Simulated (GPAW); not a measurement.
**How the form of the self-energy moves the gap of Diamond (Fd-3m, 2 atoms a cell)**

Wanted: the gap of Diamond (Fd-3m, 2 atoms a cell) under several approximations, with cost.

Method: LDA and many-body steps on it, plane waves, in GPAW 26.7.0.

**What was measured.**

- Gap 5.47 eV: experimental band gap used as input; bulk crystal (quoted in “Enhanced Electron Emission Performance and Air‐Surface Stability in ScO‐Terminated Diamond for Thermionic Energy Converters”, 2024, pmc:11600692).

- Gap 5.5 eV: band gap, experimental literature value; bulk crystal (quoted in “Fermi level pinning by defects can explain the large reported carbon 1s binding energy variations in diamond”, 2019, arxiv:1902.02958).

### 1. The structure

It takes space group Fd-3m (No. 227, cubic). Conventional cell: a = 3.567 Å, b = 3.567 Å, c = 3.567 Å, α = 90.00°, β = 90.00°, γ = 90.00°. Nearest to C lie 4 C at 1.54 Å.

Structure file:

```cif
data_structure
_symmetry_space_group_name_H-M 'P 1'
_symmetry_Int_Tables_number 1
_cell_length_a 2.5221
_cell_length_b 2.5221
_cell_length_c 2.5221
_cell_angle_alpha 60.000
_cell_angle_beta 60.000
_cell_angle_gamma 60.000
_cell_volume 11.34
loop_
_atom_site_label
_atom_site_type_symbol
_atom_site_fract_x
_atom_site_fract_y
_atom_site_fract_z
_atom_site_occupancy
C1 C 0.00000 0.00000 0.00000 1
C2 C 0.25000 0.25000 0.25000 1
```

The cell and positions come from the Crystallography Open Database and are kept as given unless a step says otherwise.

### 2. Empty states on the mesh, 8×8×8 mesh, 69 bands

This step: GPAW 26.7.0; DFT, LDA, plane waves, PAW.

The sums over transitions need many empty states on a uniform mesh; this step solves for them.

run.py reads:

```python
import json
import numpy as np
from gpaw.mpi import world
from gpaw import GPAW

calc = GPAW('gs.gpw').fixed_density(kpts={'size': (8, 8, 8), 'gamma': True},
    parallel={'domain': 1, 'band': 1},
    txt='nscf.txt')
calc.diagonalize_full_hamiltonian(nbands=69)
calc.write('full.gpw', mode='all')
res = {}
kpts = calc.get_ibz_k_points()
res['kpts'] = kpts
res['eigenvalues'] = [calc.get_eigenvalues(kpt=k) for k in range(len(kpts))]
res['n_electrons'] = calc.get_number_of_electrons()

if world.rank == 0:
    with open('result.json', 'w') as f:
        json.dump(res, f, default=lambda x: x.tolist())
```

Started as:

```sh
$ mpirun -n 12 gpaw python run.py
```

Numbers of over 12 decimals in the logs are rounded to 6 here.

The program printed:

```text
Diagonalizing LCAO Hamiltonian
Converting LCAO to pw mode
convergence criteria:
- Maximum integral of absolute [eigenst]ate change: 4e-08 eV^2 / valence electron
maximum number of iterations: 100

SCF iterations
|iter     |     time |      energy | eigst |  dens |
|iter:   1|  |             | +1.50 |       |
|iter:   2|  |             | -0.33 |       |
|iter:   3|  |             | -2.55 |       |
|iter:   4|  |             | -4.21 |       |
|iter:   5|  |             | -5.90 |       |
|iter:   6|  |             | -7.43c|       |
SCF steps: 6
  __  _  _
 | _ |_)|_||  |
 |__||  | ||/\| - 26.7.0

Input parameters:
  mode=PW(ecut=600.0),
  convergence={'density': 1e-06, 'bands': -3},
  gpts=array([15, 15, 15]),
  kpts=MonkhorstPack(size=(8, 8, 8), gamma=True),
  maxiter=100,
  nbands=11,
  occupations=Occupations(name='fermi-dirac', width=0.001, fixmagmom=False),
  parallel={'domain': 1, 'band': 1},
  xc=XC(name='LDA')
Matrix size: 371x371
# Writing to full.gpw (mode='all')
  [... matrices ...]

timing:  # [seconds]
  Total: 0.752  # ━━━━━━━━━━━━━━━━━━━━━━━━━━━━━━━━━━━━━━━━━━━━━━━━━━━━━━━━━━━
```

The job ended after 11 s (12 MPI ranks of Arm Neoverse V1, shared host; peak memory 1.8 GiB; 61 s of CPU time).

This step gave:

* gap: 4.102 eV
* k of the valence top: 0, 0, 0
* k of the conduction bottom: 0.375, 0.375, 0
* least direct gap: 5.548 eV
* k points computed: 29
* lowest point of the top converged band, above the valence top: 158.9773 eV

On this mesh the gap is 4.102 eV.

### 3. G0W0, Godby-Needs plasmon pole

G0W0 replaces the xc potential by the self-energy, built once from these orbitals. Only a window of levels is corrected, while the sums run over the empty bands that the input names.

This step: G0W0 with a vertex from the rALDA kernel on LDA, plane waves, PAW.

run.py reads:

```python
import json
import numpy as np
from gpaw.mpi import world
from gpaw.response.g0w0 import G0W0

gw = G0W0('full.gpw',
    filename='gw',
    kpts=[0, 12],
    bands=(2, 6),
    ecut=175,
    nbands=59,
    integrate_gamma='WS',
    ppa=True,
    xc='rALDA',
    fxc_mode=None,
    fxc_modes=['GWP', 'GWS', 'GWG'],
    do_GW_too=True)
gw.calculate()
res = {mode: {k: v for k, v in r.items() if k != 'sigma_eskwn'}
       for mode, r in gw.all_results.items()}

if world.rank == 0:
    with open('result.json', 'w') as f:
        json.dump(res, f, default=lambda x: x.tolist())
```

Started as:

```sh
$ mpirun -n 12 gpaw python run.py
```

The program printed:

```text
Using integrator: PointIntegrator
FrequencyGridDescriptor(from 0.000+0.000j to 0.000+27.211j eV, 2 points)
Nonperiodic BCs:  [False False False]
Using integrator: PointIntegrator
FrequencyGridDescriptor(from 0.000+0.000j to 0.000+27.211j eV, 2 points)
Nonperiodic BCs:  [False False False]
  ___  _ _ _
 |   || | | |
 | | || | | |
 |__ ||_____|
 |___|

BZ k-points: Symmetries present (total): 24

  [... matrices ...]
512 k-points: 8 x 8 x 8 Monkhorst-Pack grid + [1/16,1/16,1/16]
29 k-points in the irreducible part of the Brillouin zone
       k-points in crystal coordinates                weights
   0:     0.00000000    0.00000000    0.00000000          1/512
   1:     0.12500000    0.12500000    0.00000000          6/512
   2:     0.12500000    0.12500000    0.12500000          8/512
   3:     0.25000000    0.12500000    0.12500000         12/512
   4:     0.25000000    0.25000000    0.00000000          6/512
   5:     0.25000000    0.25000000    0.12500000         24/512
   6:     0.25000000    0.25000000    0.25000000          8/512
   7:     0.37500000    0.25000000   -0.37500000         24/512
   8:     0.37500000    0.25000000    0.12500000         24/512
   9:     0.37500000    0.25000000    0.25000000         24/512
          ...
  28:     0.50000000    0.50000000    0.50000000          4/512

Distributing spins, k-points and bands (1 x 2 x 4) over 12 processes
Number of blocks: 1

Quasi particle states:
k-points (IBZ indices): [0, 12]
Band range: (2, 6)
  [... matrices ...]
Computational parameters:
Plane wave cut-off: 175 eV
Number of bands: 59
Coulomb cutoff: None
Broadening: 0.1 eV

fxc modes: GW, GWG, GWP, GWS
Kernel: rALDA
Using Godby-Needs plasmon-pole approximation:
  Fitting energy: i*E0, E0 = 1.000 Hartree
Summing all q:

Calculating screened Coulomb potential
No Coulomb truncation
FrequencyGridDescriptor(from 0.000+0.000j to 0.000+27.211j eV, 2 points)
Removing empty qpoint cache files...

Calculating chi0 body with:
    Ground state adapter containing:
    Number of spins: 1
    Number of kpoints: 512
    Number of irreducible kpoints: 29
    Number of completely occupied states: 4
    Number of partially occupied states: 4
    Occupied states memory: 0.205994 M / cpu

    Linear response parametrization:
    q_c: [0.0, 0.0, 0.0]
    Number of frequency points: 2
    Planewave cutoff: 175.0
    Number of bands: 59
    Number of planewaves: 59
    Broadening (eta): 1e-06
    comm.size: 12
    kncomm.size: 12
    blockcomm.size: 1

    Memory estimate of potentially large arrays:
        chi0_wGG: 0.106232 M / cpu
Integrating chi0 body.

Symmetries of q_c:
    Direct symmetries (Uq -> q): 24
    Indirect symmetries (TUq -> q): 24
In total 48 allowed symmetries.

  [... matrices ...]
29 groups of equivalent kpoints. 94.3359375% reduction.

Integral kind: response function
Integrating chi0 head and wings.

Symmetries of q_c:
    Direct symmetries (Uq -> q): 24
    Indirect symmetries (TUq -> q): 24
In total 48 allowed symmetries.

  [... matrices ...]
29 groups of equivalent kpoints. 94.3359375% reduction.

Integral kind: response function wings
Calculating rALDA kernel at 175.0 eV cutoff
q point 0 complete
q point 1 complete
q point 2 complete
q point 3 complete
q point 4 complete
q point 5 complete
[...]
q point 11 complete
q point 12 complete
q point 13 complete
[... the further q-points ...]

Results:
f:      Occupation numbers
eps:     KS-eigenvalues [eV]
vxc:     KS vxc [eV]
exx:     Exact exchange [eV]
sigma:   Self-energies [eV]
dsigma:  Self-energy derivatives
Z:       Renormalization factors
qp:      QP-energies [eV]

k-point 0 (0): (0.000, 0.000, 0.000)                GWP
band       f     eps     vxc     exx   sigma  dsigma       Z      qp
                                                                  GWP
   2   1.000  11.806 -18.019 -20.027   1.500  -0.217   0.822  11.389
   3   1.000  11.806 -18.019 -20.027   1.500  -0.217   0.822  11.389
   4   0.000  17.354 -16.713 -10.346  -4.912  -0.216   0.822  18.551
   5   0.000  17.354 -16.713 -10.346  -4.912  -0.216   0.822  18.551
                                                                  GWS
   2   1.000  11.806 -18.019 -20.027   1.922  -0.189   0.841  11.734
   3   1.000  11.806 -18.019 -20.027   1.922  -0.189   0.841  11.734
[...]
GWG
[...]
GW
[...]
k-point 1 (12): (0.375, 0.375, 0.000)                GWP
band       f     eps     vxc     exx   sigma  dsigma       Z      qp
                                                                  GWP
[...]
GWS
[...]
GWG
[...]
GW
[...]
3   1.000   6.070 -16.798 -21.028   3.261  -0.231   0.812   5.283
   4   0.000  15.908 -15.366  -9.666  -4.633  -0.189   0.841  16.806
   5   0.000  18.459 -14.392  -8.153  -5.159  -0.187   0.843  19.369
```

Run time: 2.3 min. Hardware: 12 MPI ranks; peak memory 2.5 GiB; 18 min of CPU time.

Numbers from this step:

| Quantity | Value |
| --- | --- |
| gap with the vertex in the polarisability | 5.281 eV |
| gap with the vertex in the self-energy | 5.506 eV |
| gap with the vertex in both | 5.409 eV |
| G0W0 gap on the points computed | 5.377 eV |
| least direct G0W0 gap on the computed points | 7.281 eV |
| Z at the valence top | 0.8298 |
| Z at the conduction bottom | 0.8411 |
| starting gap on the mesh | 4.102 eV |
| k of the valence top | 0, 0, 0 |
| k of the conduction bottom | 0.375, 0.375, 0 |

The gap on the mesh goes from 4.10 eV to 5.38 eV, a correction of +1.28 eV.

### 4. G0W0 with rALDA vertex

Changes to run.py since step 3:

```diff
@@ -9,4 +9,4 @@
     bands=(2, 6),
-    ecut=175,
-    nbands=59,
+    ecut=105,
+    nbands=27,
     integrate_gamma='WS',
@@ -14,5 +14,3 @@
     xc='rALDA',
-    fxc_mode=None,
-    fxc_modes=['GWP', 'GWS', 'GWG'],
-    do_GW_too=True)
+    fxc_mode='GWG')
 gw.calculate()
```

Started as:

```sh
$ mpirun -n 12 gpaw python run.py
```

The program printed:

```text
Using integrator: PointIntegrator
FrequencyGridDescriptor(from 0.000+0.000j to 0.000+27.211j eV, 2 points)
Nonperiodic BCs:  [False False False]
Using integrator: PointIntegrator
FrequencyGridDescriptor(from 0.000+0.000j to 0.000+27.211j eV, 2 points)
Nonperiodic BCs:  [False False False]
  ___  _ _ _
 |   || | | |
 | | || | | |
 |__ ||_____|
 |___|

BZ k-points: Symmetries present (total): 24

  [... matrices ...]
512 k-points: 8 x 8 x 8 Monkhorst-Pack grid + [1/16,1/16,1/16]
29 k-points in the irreducible part of the Brillouin zone
       k-points in crystal coordinates                weights
   0:     0.00000000    0.00000000    0.00000000          1/512
   1:     0.12500000    0.12500000    0.00000000          6/512
   2:     0.12500000    0.12500000    0.12500000          8/512
[...]
9:     0.37500000    0.25000000    0.25000000         24/512
          ...
  28:     0.50000000    0.50000000    0.50000000          4/512

Distributing spins, k-points and bands (1 x 2 x 4) over 12 processes
Number of blocks: 1

Quasi particle states:
k-points (IBZ indices): [0, 12]
Band range: (2, 6)
  [... matrices ...]
Computational parameters:
Plane wave cut-off: 105 eV
Number of bands: 27
Coulomb cutoff: None
Broadening: 0.1 eV

fxc modes: GWG
Kernel: rALDA
Using Godby-Needs plasmon-pole approximation:
  Fitting energy: i*E0, E0 = 1.000 Hartree
Summing all q:

Calculating screened Coulomb potential
No Coulomb truncation
FrequencyGridDescriptor(from 0.000+0.000j to 0.000+27.211j eV, 2 points)
Removing empty qpoint cache files...

Calculating chi0 body with:
    Ground state adapter containing:
    Number of spins: 1
    Number of kpoints: 512
    Number of irreducible kpoints: 29
    Number of completely occupied states: 4
    Number of partially occupied states: 4
    Occupied states memory: 0.205994 M / cpu

    Linear response parametrization:
    q_c: [0.0, 0.0, 0.0]
    Number of frequency points: 2
    Planewave cutoff: 105.0
    Number of bands: 27
    Number of planewaves: 27
    Broadening (eta): 1e-06
    comm.size: 12
    kncomm.size: 12
    blockcomm.size: 1

    Memory estimate of potentially large arrays:
        chi0_wGG: 0.022247 M / cpu
Integrating chi0 body.

Symmetries of q_c:
    Direct symmetries (Uq -> q): 24
    Indirect symmetries (TUq -> q): 24
In total 48 allowed symmetries.

  [... matrices ...]
29 groups of equivalent kpoints. 94.3359375% reduction.

Integral kind: response function
Integrating chi0 head and wings.

Symmetries of q_c:
    Direct symmetries (Uq -> q): 24
    Indirect symmetries (TUq -> q): 24
In total 48 allowed symmetries.

  [... matrices ...]
29 groups of equivalent kpoints. 94.3359375% reduction.

Integral kind: response function wings
Calculating rALDA kernel at 105.0 eV cutoff
q point 0 complete
q point 1 complete
q point 2 complete
[...]
q point 12 complete
q point 13 complete
[... the further q-points ...]

Results:
f:      Occupation numbers
eps:     KS-eigenvalues [eV]
vxc:     KS vxc [eV]
exx:     Exact exchange [eV]
sigma:   Self-energies [eV]
dsigma:  Self-energy derivatives
Z:       Renormalization factors
qp:      QP-energies [eV]

k-point 0 (0): (0.000, 0.000, 0.000)                GWG
band       f     eps     vxc     exx   sigma  dsigma       Z      qp
                                                                  GWG
   2   1.000  11.806 -18.019 -20.027   2.240  -0.196   0.836  12.000
   3   1.000  11.806 -18.019 -20.027   2.240  -0.196   0.836  12.000
   4   0.000  17.354 -16.713 -10.346  -4.159  -0.192   0.839  19.206
[...]
k-point 1 (12): (0.375, 0.375, 0.000)                GWG
band       f     eps     vxc     exx   sigma  dsigma       Z      qp
                                                                  GWG
[...]
4   0.000  15.908 -15.366  -9.666  -4.080  -0.177   0.849  17.284
   5   0.000  18.459 -14.392  -8.153  -4.566  -0.175   0.851  19.882
```

It took 48 s on 12 MPI ranks; peak memory 2.3 GiB.

Numbers from this step:

* quasiparticle gap on the points computed: 5.284 eV
* least direct quasiparticle gap on the computed points: 7.205 eV
* Z at the valence top: 0.8363
* Z at the conduction bottom: 0.8493
* starting gap on the mesh: 4.102 eV
* k of the valence top: 0, 0, 0
* k of the conduction bottom: 0.375, 0.375, 0

Against G0W0 in GPAW (8×8×8 mesh, 59 bands, screening to 175 eV, Godby-Needs plasmon pole), the gap moves by −0.094 eV.

### 5. The runs together

Times are wall times on 12 MPI ranks of Arm Neoverse V1, shared host. The host was busy with other work, so they are no guide to cost.

```tsv
run	mesh	bands	screening cutoff (eV)	DFT gap (eV)	gap on the mesh (eV)	direct (eV)	time
G0W0, Godby-Needs plasmon pole	8×8×8	59	175	4.102	5.377	7.281	2.3 min
G0W0 with rALDA vertex	8×8×8	27	105	4.102	5.284	7.205	48 s
```

### 6. What came out

| Item | Value |
| --- | --- |
| G0W0, Godby-Needs plasmon pole | 5.377 eV |
| G0W0 with rALDA vertex | 5.284 eV |
| known limits | not at the basis limit |

**Reading.** G0W0 with rALDA vertex: −0.094 eV against G0W0, Godby-Needs plasmon pole, at other bands or cutoff, so not like for like. With the rALDA kernel as a vertex the gap is 5.28 eV (in the polarisability), 5.51 eV (in the self-energy) and 5.41 eV (in both), against 5.38 eV without. Against experiment, by G0W0, Godby-Needs plasmon pole: the gap of 5.38 eV lies −0.09 eV from the measured 5.47 eV (kind not stated, quoted 2024); the gap of 5.38 eV lies −0.12 eV from the measured 5.5 eV (kind not stated, quoted 2019). These are gaps on the mesh, at modest bands and cutoff. The calculation has static nuclei and no excitons; a measured gap holds zero-point and thermal motion, which mostly lowers it. Bands and cutoff are finite, so the gap is not at the basis limit. The miss can reach some tenths of an eV and take either sign; the mesh is an error of its own. These stock PAW sets were not made for GW. In the G0W0 runs levels were corrected at 2 k points alone, so a gap called «on the mesh» is the least over those, and an edge elsewhere would be missed.

[Paths, hosts, dates, memory and timing lines, banners, echoed tables and standing remarks are left out of the program output.]

[Logs are printed without paths, hosts, clocks, repeated set-up lines and the standing remarks that a program may print on its own settings, such as how far it seeks lower states.]

[Runs of the session that timed out or met a known fault of the program may be left out.]

[Hosts, paths, dates, database ids (printed as entryN), source tags and the programs' standing remarks are cut or masked in the printed files.]
